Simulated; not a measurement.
# Muon sites in LaCl3

Aim: the sites at which an implanted muon comes to rest in LaCl3, and what a muon-spin experiment would see there. The muon is a hydrogen atom in the runs.

Method: DFT, PBE, plane-wave PAW, PAW set soft_2, spin-polarised where the cell is neutral, scalar-relativistic.

## Step 1: The starting structure

The cell holds 17 atoms: 4 La, 12 Cl and 1 H. Cell: a = 7.544 Å, b = 7.544 Å, c = 8.743 Å, α = 90.0°, β = 90.0°, γ = 120.0°. It derives from LaCl3. Nearest the centre at fractional (0.004, 0.009, -0.002): H17 at 0.00 Å, Cl8 at 2.84 Å, Cl11 at 2.85 Å, Cl10 at 2.87 Å, Cl13 at 2.91 Å, Cl16 at 2.93 Å, Cl5 at 2.94 Å, Cl12 at 4.18 Å. The cell carries charge +1.

## Step 2: Start at (0.004, 0.009, -0.002), cell charge +1

The muon is put into a void, 2.84 Å from the nearest atom. The cell has one electron fewer, as for a bare positive muon.

File input.yaml:

```yaml
crystal:
  lattice:
    - [3.77200621, -6.5333064, 0.0]
    - [3.77200621, 6.5333064, 0.0]
    - [0.0, 0.0, 8.74336148]
  atoms:
    - { symbol: La, position: [0.666666667, 0.333333333, 0.125] }
    - { symbol: La, position: [0.666666667, 0.333333333, 0.625] }
    - { symbol: La, position: [0.333333333, 0.666666667, 0.375] }
    - { symbol: La, position: [0.333333333, 0.666666667, 0.875] }
    - { symbol: Cl, position: [0.610335, 0.69640729, 0.125] }
    - { symbol: Cl, position: [0.610335, 0.69640729, 0.625] }
    - { symbol: Cl, position: [0.389665, 0.30359271, 0.375] }
    - { symbol: Cl, position: [0.389665, 0.30359271, 0.875] }
    - { symbol: Cl, position: [0.69640729, 0.08607229, 0.375] }
    - { symbol: Cl, position: [0.69640729, 0.08607229, 0.875] }
    - { symbol: Cl, position: [0.08607229, 0.389665, 0.125] }
    - { symbol: Cl, position: [0.08607229, 0.389665, 0.625] }
    - { symbol: Cl, position: [0.30359271, 0.91392771, 0.125] }
    - { symbol: Cl, position: [0.30359271, 0.91392771, 0.625] }
    - { symbol: Cl, position: [0.91392771, 0.610335, 0.375] }
    - { symbol: Cl, position: [0.91392771, 0.610335, 0.875] }
    - { symbol: H, position: [0.00433, 0.00892, -0.00229] }
total_charge: 1
kpoints:
  mp_grid: { grid: [2, 2, 2] }
scf:
  lower_state_search: "off"
  occupations: { method: fermi_dirac, width: 0.02 }
hamiltonian:
  xc: pbe
output:
  efg:
    contact_densities: true
    quadrupole_moments_barn: { La: 0.206, Cl: -0.08112 }
  forces: true
# [... lines on directions and stored grids left out ...]
relax:
  f_tol: 0.03
  max_steps: 35
```

On the command line:

```bash
dft run input.yaml --threads 4 --pin off --max-ram 8192MiB --backend cpu --events-out ev --progress --plain --runs-dir out
```

Numbers of over 12 decimals in the logs are rounded to 6 here.

The log of the run:

```text
La: output.efg is read without spin–orbit coupling, which moves field gradients at and beside such atoms by some per cent and up to a factor of two; PAW files take it under magnetization.noncollinear and magnetization.spin_orbit
Engine: dft, x86_64-unknown-linux-gnu
Pseudopotentials: kind: paw
Pseudopotential: La, paw, valence charge 11, recommended cutoff 420 eV (normal), La.paw
Pseudopotential: Cl, paw, valence charge 7, recommended cutoff 420 eV (normal), Cl.paw
Pseudopotential: H, paw, valence charge 1, recommended cutoff 420 eV (normal), H.paw
Functional definition: PBE
  parameter kappa = 0.804
  parameter beta = 0.066725
  exchange = pbe_x(kappa = kappa, mu = beta*pi^2/3)
  correlation = pbe_c(beta = beta)
Crystal: 17 atoms, lattice volume = 430.937 Å³
Basis set: ecut = 420 eV, 8429 PW (Γ), exchange–correlation on 108×108×120 points (8 copies of the dense FFT grid, shifted against one another)
Bands: 81, of which v1, the nominal top of the filled ones, is band 64 counted from 1 (63 counted from 0)
Symmetry: 1 space group operations
Space group: P1 (ITA 1), of the structure as read, at distance tolerance 7.6e-5 Å
k-points: 8
Non-local potential: La, projectors of the file, l = 0: 3, l = 1: 2, l = 2: 2, l = 3: 3
Non-local potential: Cl, projectors of the file, l = 0: 2, l = 1: 2, l = 2: 2
Non-local potential: H, projectors of the file, l = 0: 2, l = 1: 1
PAW form: soft (Blöchl's): semilocal exchange-correlation on the pseudo side does not see the compensation charge
PAW one-centre angular grid: La, 590 points (default); XC on 64 Gauss nodes
PAW one-centre angular grid: Cl, 110 points (default); XC on 64 Gauss nodes
PAW one-centre angular grid: H, 110 points (default); XC on 64 Gauss nodes
Initial density: superposition of atomic densities (neutral atoms scaled as one to the charged cell's electrons: chi_scale 0, normalization atom), corrected by the library's trained network
Initial wavefunctions: pseudopotential atomic-orbital guess
Functional: x = pbe(κ = 0.804, μ = 0.219515), c = pbe(β = 0.066725)
SCF iter   1: F=—  HF=-38012.326561 eV  |F-HF|=—  |Δ(HF+E_count)|=         —  Δρ=2.05e-2  dr2=4.69e0  ethr=1.77e-3  ⟨swp⟩=5.2  Hψ=2369  notcnv=0
preconditioner: auto → Resta (q_TF=auto, 2.229 Å⁻¹)  ε∞=4.9  [insulator: Δε(μ)=2.573 eV  Ē_g=9.949 eV  σ=0.020 eV  W_gap=1.00  n_scr=84 (ndim 8)  ℏωp=19.6 eV  f_vac=0.065  D(μ)=0.00/eV (n_scr^D=0)  ε∞_Penn≈4.9]
SCF iter   2: F=—  HF=-38011.154463 eV  |F-HF|=—  |Δ(HF+E_count)|=    1.17e0  Δρ=7.79e-3  dr2=8.92e-1  ethr=1.77e-3  ⟨swp⟩=3.0  Hψ=875  notcnv=0  defer=76
SCF iter   3: F=—  HF=-38011.015485 eV  |F-HF|=—  |Δ(HF+E_count)|=   1.39e-1  Δρ=7.54e-3  dr2=3.40e-1  ethr=6.97e-4  ⟨swp⟩=3.0  Hψ=1029  notcnv=0  defer=76
[...]
NSCF: frozen V_eff on 8 k-points
[...]
SCF converged after 6 iterations
Free energy (F): -38014.115656 eV
Harris-Foulkes:  -38014.115656 eV  (|F-HF|=3.31e-9)
Internal energy: -38014.115656 eV  (E = F + TS)
E sigma→0 (E₀):  -38014.115656 eV
Fermi energy:    5.915929 eV
[...]
--- Forces (eV/Å), atoms counted from 1 ---
  atom   1  La     0.00320550    -0.01651326     0.01331484
  atom   2  La     0.00012729    -0.00535218    -0.01113944
  atom   3  La    -0.00811522    -0.00293349    -0.01239309
  atom   4  La     0.01250810     0.00721124    -0.00126685
  atom   5  Cl    -0.00402553    -0.00168992    -0.00251260
  atom   6  Cl    -0.00732276    -0.00190749     0.00639373
  atom   7  Cl    -0.00101288     0.00095432    -0.00583586
  atom   8  Cl    -0.02168564     0.00975725     0.01030842
[...]
atom  14  Cl     0.00323696     0.00209826     0.00219562
  atom  15  Cl     0.00362876     0.00351439     0.00020039
  atom  16  Cl     0.00329165     0.00147812     0.00289814
  atom  17  H     -0.00196652     0.01493793     0.00679375
  max |Σ_I F_I| component: 4.60e-5 eV/Å
--- PAW observables at the nuclei: V_zz in 10²¹ V/m², potentials from the cell's mean, atoms counted from 1 ---
[...]
atom  16  Cl V_zz =    -5.449475   η = 0.5652   by run symmetry: allowed   C_q = +10.6890 MHz
            electrostatic potential = -1776.210836 V   contact ρ = 24094.944948 e/Å³
  atom  17  H  V_zz =    +1.222177   η = 0.0202   by run symmetry: allowed
            electrostatic potential = -37.171882 V   contact ρ = 2.316518 e/Å³
--- Band table (eV; the first three rows and the last of 8) ---
  k-point 0: bands = [... 60 lower, 3.6125, 3.9218, 3.9376, 4.0074, 7.7934, 7.8098, 7.8718, 7.8779, ... 13 higher]
  k-point 1: bands = [... 60 lower, 3.6679, 3.6765, 3.7406, 3.8179, 7.8243, 7.8285, 7.8339, 7.8697, ... 13 higher]
  k-point 2: bands = [... 60 lower, 3.7094, 3.7202, 3.7845, 3.9824, 7.8209, 7.8447, 7.8813, 7.8890, ... 13 higher]
  k-point 7: bands = [... 60 lower, 3.7622, 3.7975, 3.8645, 3.9196, 7.8485, 7.8591, 7.8664, 7.8749, ... 13 higher]
--- Relaxed structure (16 steps of the walk, 16 accepted, 0 SCFs on fresh bases) ---
  F+E_penalty+E_count = -38014.11565578 eV   max|allowed force component| = 2.168e-2 eV/Å
  atoms:
    - { symbol: La, position: [0.635643, 0.310047, 0.123445] }
    - { symbol: La, position: [0.670807, 0.326802, 0.618159] }
    - { symbol: La, position: [0.343790, 0.664562, 0.381022] }
    - { symbol: La, position: [0.330767, 0.673603, 0.864739] }
    - { symbol: Cl, position: [0.592078, 0.678011, 0.119104] }
    - { symbol: Cl, position: [0.613939, 0.687657, 0.628740] }
    - { symbol: Cl, position: [0.382829, 0.292755, 0.378226] }
    - { symbol: Cl, position: [0.349098, 0.276722, 0.880353] }
    - { symbol: Cl, position: [0.691896, 0.073489, 0.372820] }
    - { symbol: Cl, position: [0.685100, 0.078379, 0.871690] }
    - { symbol: Cl, position: [0.067802, 0.330738, 0.126755] }
    - { symbol: Cl, position: [0.085116, 0.385338, 0.623601] }
    - { symbol: Cl, position: [0.286999, 0.890411, 0.125541] }
    - { symbol: Cl, position: [0.296175, 0.908357, 0.619967] }
    - { symbol: Cl, position: [0.912718, 0.583283, 0.357334] }
    - { symbol: Cl, position: [0.900326, 0.587221, 0.882063] }
    - { symbol: H, position: [0.159247, 0.261545, 0.024150] }
```

It took 54 s on 4 threads of AMD EPYC 7R43, shared host; peak memory 1.3 GiB; 3.2 min of CPU time.

The steps of the relaxation:

```tsv
step	energy less that of the first step (eV)	largest force component (eV/Å)
1	0.0000	0.6171
2	-0.1228	0.8659
3	-0.4105	0.8764
4	-0.7234	1.3645
5	-1.1563	1.7499
6	-1.6766	1.8613
7	-2.2219	1.4858
8	-2.6781	0.6236
9	-2.9725	0.5139
10	-3.0801	0.3021
11	-3.1111	0.1486
12	-3.1251	0.1241
13	-3.1291	0.0231
14	-3.1291	0.0230
15	-3.1298	0.0296
16	-3.1306	0.0217
```

The atoms that moved most (Å):

```tsv
atom	dx	dy	dz	length
H17	1.537	0.638	0.231	1.680
Cl11	-0.291	-0.266	0.015	0.394
Cl8	-0.254	0.089	0.047	0.274
Cl15	-0.107	-0.169	-0.154	0.252
La1	-0.205	0.051	-0.014	0.211
Cl16	-0.138	-0.062	0.062	0.164
Cl13	-0.151	-0.045	0.005	0.158
Cl5	-0.138	-0.001	-0.052	0.148
```

Final coordinates:

```cif
data_structure
_symmetry_space_group_name_H-M 'P 1'
_symmetry_Int_Tables_number 1
_cell_length_a 7.5440
_cell_length_b 7.5440
_cell_length_c 8.7434
_cell_angle_alpha 90.000
_cell_angle_beta 90.000
_cell_angle_gamma 120.000
_cell_volume 430.94
loop_
_atom_site_label
_atom_site_type_symbol
_atom_site_fract_x
_atom_site_fract_y
_atom_site_fract_z
_atom_site_occupancy
La1 La 0.63564 0.31005 0.12345 1
La2 La 0.67081 0.32680 0.61816 1
La3 La 0.34379 0.66456 0.38102 1
La4 La 0.33077 0.67360 0.86474 1
Cl5 Cl 0.59208 0.67801 0.11910 1
Cl6 Cl 0.61394 0.68766 0.62874 1
Cl7 Cl 0.38283 0.29275 0.37823 1
Cl8 Cl 0.34910 0.27672 0.88035 1
Cl9 Cl 0.69190 0.07349 0.37282 1
Cl10 Cl 0.68510 0.07838 0.87169 1
Cl11 Cl 0.06780 0.33074 0.12676 1
Cl12 Cl 0.08512 0.38534 0.62360 1
Cl13 Cl 0.28700 0.89041 0.12554 1
Cl14 Cl 0.29617 0.90836 0.61997 1
Cl15 Cl 0.91272 0.58328 0.35733 1
Cl16 Cl 0.90033 0.58722 0.88206 1
H17 H 0.15925 0.26154 0.02415 1
```

Nearest to the muon at the end: Cl 1.38 Å, Cl 1.87 Å, La 3.04 Å, Cl 3.31 Å, Cl 3.40 Å, Cl 3.48 Å. The second moment of the nuclear dipoles gives a zero-field width Δ of 0.158 μs⁻¹.

## Step 3: Start at (0.004, 0.009, -0.002), neutral cell

The muon is put into a void, 2.84 Å from the nearest atom. The cell keeps the electron, as for muonium.

Changes to input.yaml since step 2:

```diff
@@ -22,4 +22,5 @@
     - { symbol: Cl, position: [0.91392771, 0.610335, 0.875] }
-    - { symbol: H, position: [0.00433, 0.00892, -0.00229] }
-total_charge: 1
+    - { symbol: H, position: [0.00433, 0.00892, -0.00229], spin: 0.8 }
+magnetization:
+  spin_polarized: true
 kpoints:
```

The log of the run:

```text
[...]
Crystal: 17 atoms, lattice volume = 430.937 Å³
Basis set: ecut = 420 eV, 8429 PW (Γ), exchange–correlation on 108×108×120 points (8 copies of the dense FFT grid, shifted against one another)
Bands: 82, of which v1, the nominal top of the filled ones, is band 65 counted from 1 (64 counted from 0)
Symmetry: 1 space group operations
[...]
k-points: 8
[...]
Starting moments: Σ|m| = 0.8 μB on 1 of 17 sites
[...]
SCF iter   1: F=—  HF=-38017.363119 eV  |F-HF|=—  |Δ(HF+E_count)|=         —  Δρ=5.45e-2 (↑5.45e-2 ↓5.17e-2)  dr2=1.19e2  dr2_m=2.53e-1  M=0.016 μB ∫|m|=0.220 μB  β_m=0.30  ethr=3.10e-3  ⟨swp⟩=4.6  Hψ=4459  notcnv=0
[...]
spin=Collinear: Kerker preconditioning applied to the charge; magnetization (m = ρ↑ − ρ↓) channel mixes plain (no charge-response kernel on spin).
[...]
F+E_penalty+E_count = -38006.56516614 eV   max|allowed force component| = 2.376e-2 eV/Å
  atoms:
    - { symbol: La, position: [0.666737, 0.333539, 0.125429] }
    - { symbol: La, position: [0.666825, 0.333552, 0.623976] }
    - { symbol: La, position: [0.333485, 0.666891, 0.375962] }
    - { symbol: La, position: [0.333401, 0.666858, 0.874591] }
    - { symbol: Cl, position: [0.607813, 0.694393, 0.125673] }
    - { symbol: Cl, position: [0.611277, 0.697362, 0.625004] }
    - { symbol: Cl, position: [0.388896, 0.302992, 0.374995] }
    - { symbol: Cl, position: [0.392558, 0.306005, 0.874198] }
    - { symbol: Cl, position: [0.697286, 0.086179, 0.374974] }
    - { symbol: Cl, position: [0.694078, 0.086660, 0.874261] }
    - { symbol: Cl, position: [0.086592, 0.392481, 0.125783] }
    - { symbol: Cl, position: [0.086113, 0.388974, 0.625001] }
    - { symbol: Cl, position: [0.305762, 0.913593, 0.125721] }
    - { symbol: Cl, position: [0.302908, 0.914181, 0.624981] }
    - { symbol: Cl, position: [0.914119, 0.611368, 0.374993] }
    - { symbol: Cl, position: [0.913534, 0.607759, 0.874296] }
    - { symbol: H, position: [0.00294498, 0.0061326, -0.00212825] }
[key lines of the parts left out:]
SCF converged after 6 iterations
Magnetization: 1.0000 μB (65.0000 up, 64.0000 down)
Free energy (F): -38006.565166 eV
Fermi energy:    6.480999 eV
```

It took 21 s on 4 threads; peak memory 1.5 GiB; 77 s of CPU time.

The steps of the relaxation:

```tsv
step	energy less that of the first step (eV)	largest force component (eV/Å)
1	0.0000	0.0557
2	-0.0028	0.0238
```

The atoms that moved most (Å):

```tsv
atom	dx	dy	dz	length
Cl8	0.020	-0.003	-0.007	0.021
Cl10	-0.007	0.019	-0.006	0.021
Cl11	0.013	0.015	0.007	0.021
Cl16	-0.011	-0.014	-0.006	0.019
Cl13	0.007	-0.016	0.006	0.019
Cl5	-0.017	0.003	0.006	0.018
H17	-0.016	-0.009	0.001	0.018
La2	0.001	0.000	-0.009	0.009
```

The relaxed structure:

```cif
data_structure
_symmetry_space_group_name_H-M 'P 1'
_symmetry_Int_Tables_number 1
_cell_length_a 7.5440
_cell_length_b 7.5440
_cell_length_c 8.7434
_cell_angle_alpha 90.000
_cell_angle_beta 90.000
_cell_angle_gamma 120.000
_cell_volume 430.94
loop_
_atom_site_label
_atom_site_type_symbol
_atom_site_fract_x
_atom_site_fract_y
_atom_site_fract_z
_atom_site_occupancy
La1 La 0.66674 0.33354 0.12543 1
La2 La 0.66683 0.33355 0.62398 1
La3 La 0.33348 0.66689 0.37596 1
La4 La 0.33340 0.66686 0.87459 1
Cl5 Cl 0.60781 0.69439 0.12567 1
Cl6 Cl 0.61128 0.69736 0.62500 1
Cl7 Cl 0.38890 0.30299 0.37499 1
Cl8 Cl 0.39256 0.30600 0.87420 1
Cl9 Cl 0.69729 0.08618 0.37497 1
Cl10 Cl 0.69408 0.08666 0.87426 1
Cl11 Cl 0.08659 0.39248 0.12578 1
Cl12 Cl 0.08611 0.38897 0.62500 1
Cl13 Cl 0.30576 0.91359 0.12572 1
Cl14 Cl 0.30291 0.91418 0.62498 1
Cl15 Cl 0.91412 0.61137 0.37499 1
Cl16 Cl 0.91353 0.60776 0.87430 1
H17 H 0.00294 0.00613 0.99787 1
```

Nearest to the muon at the end: Cl 2.88 Å, Cl 2.88 Å, Cl 2.90 Å, Cl 2.92 Å, Cl 2.94 Å, Cl 2.94 Å. The cell keeps 1.00 μB; muon coupling A_iso 4618 MHz.

## Step 4: Start at (0.822, 0.860, 0.140), cell charge +1

The muon is put 1.46 Å from its nearest atom, a rough guess at a bonding site. The cell has one electron fewer, as for a bare positive muon.

Changes to input.yaml since step 3:

```diff
@@ -22,5 +22,4 @@
     - { symbol: Cl, position: [0.91392771, 0.610335, 0.875] }
-    - { symbol: H, position: [0.00433, 0.00892, -0.00229], spin: 0.8 }
-magnetization:
-  spin_polarized: true
+    - { symbol: H, position: [0.82189, 0.86002, 0.14006] }
+total_charge: 1
 kpoints:
@@ -37,3 +36,2 @@
   forces: true
-# [... lines on directions and stored grids left out ...]
 relax:
```

The log of the run:

```text
[...]
Crystal: 17 atoms, lattice volume = 430.937 Å³
Basis set: ecut = 420 eV, 8429 PW (Γ), exchange–correlation on 108×108×120 points (8 copies of the dense FFT grid, shifted against one another)
Bands: 81, of which v1, the nominal top of the filled ones, is band 64 counted from 1 (63 counted from 0)
Symmetry: 1 space group operations
[...]
k-points: 8
[...]
SCF iter   1: F=—  HF=-38013.596762 eV  |F-HF|=—  |Δ(HF+E_count)|=         —  Δρ=7.27e-3  dr2=5.90e-1  ethr=1.77e-3  ⟨swp⟩=5.6  Hψ=2645  notcnv=0
[...]
SCF iter   7: F=-38013.399510 eV  HF=-38013.399509 eV  |F-HF|=1.11e-6  |Δ(HF+E_count)|=   1.45e-5  Δρ=1.25e-5  dr2=1.01e-6  ethr=8.72e-9  ⟨swp⟩=4.0  Hψ=1984  notcnv=0
SCF 1 converged in 7 iterations: F = -38013.399510 eV  dr2 = 1.01e-6
[...]
F+E_penalty+E_count = -38014.09532552 eV   max|allowed force component| = 2.891e-2 eV/Å
  atoms:
    - { symbol: La, position: [0.675184, 0.310704, 0.125733] }
    - { symbol: La, position: [0.656980, 0.333046, 0.625652] }
    - { symbol: La, position: [0.317819, 0.664326, 0.386928] }
    - { symbol: La, position: [0.317722, 0.664999, 0.864079] }
    - { symbol: Cl, position: [0.650558, 0.719109, 0.125873] }
    - { symbol: Cl, position: [0.601352, 0.693062, 0.625606] }
    - { symbol: Cl, position: [0.398776, 0.314627, 0.361860] }
    - { symbol: Cl, position: [0.399377, 0.315625, 0.889823] }
    - { symbol: Cl, position: [0.694181, 0.075718, 0.379539] }
    - { symbol: Cl, position: [0.694037, 0.075953, 0.871624] }
    - { symbol: Cl, position: [0.098694, 0.389233, 0.125543] }
    - { symbol: Cl, position: [0.078402, 0.381607, 0.625645] }
    - { symbol: Cl, position: [0.305055, 0.904540, 0.125657] }
    - { symbol: Cl, position: [0.290018, 0.918612, 0.625462] }
    - { symbol: Cl, position: [0.909398, 0.604177, 0.374617] }
    - { symbol: Cl, position: [0.909370, 0.604309, 0.876644] }
    - { symbol: H, position: [0.824967, 0.890374, 0.129775] }
[key lines of the parts left out:]
SCF converged after 6 iterations
Free energy (F): -38014.095326 eV
Fermi energy:    5.973421 eV
```

Elapsed: 18 s, on 4 threads; peak memory 1.3 GiB.

Step by step:

```tsv
step	energy less that of the first step (eV)	largest force component (eV/Å)
1	0.0000	3.0610
2	-0.5274	1.4522
3	-0.6722	0.1776
4	-0.6912	0.0508
5	-0.6949	0.0301
6	-0.6958	0.0289
```

The atoms that moved most (Å):

```tsv
atom	dx	dy	dz	length
Cl5	0.237	-0.114	0.008	0.264
H17	0.126	0.178	-0.090	0.236
La1	-0.053	-0.203	0.006	0.210
Cl8	0.082	0.015	0.130	0.154
La3	-0.067	0.086	0.104	0.151
La4	-0.065	0.091	-0.095	0.147
Cl7	0.076	0.013	-0.115	0.138
Cl14	-0.034	0.119	0.004	0.124
```

Nearest to the muon at the end: Cl 1.30 Å, Cl 3.01 Å, Cl 3.07 Å, Cl 3.26 Å, Cl 3.32 Å, Cl 3.37 Å. The second moment of the nuclear dipoles gives a zero-field width Δ of 0.170 μs⁻¹.

(Continued in part 2 of 2.)

[Logs are printed without paths, hosts, clocks, repeated set-up lines and the standing remarks that a program may print on its own settings, such as how far it seeks lower states.]

[Hosts, paths, dates, database ids (printed as entryN), source tags and the programs' standing remarks are cut or masked in the printed files.]
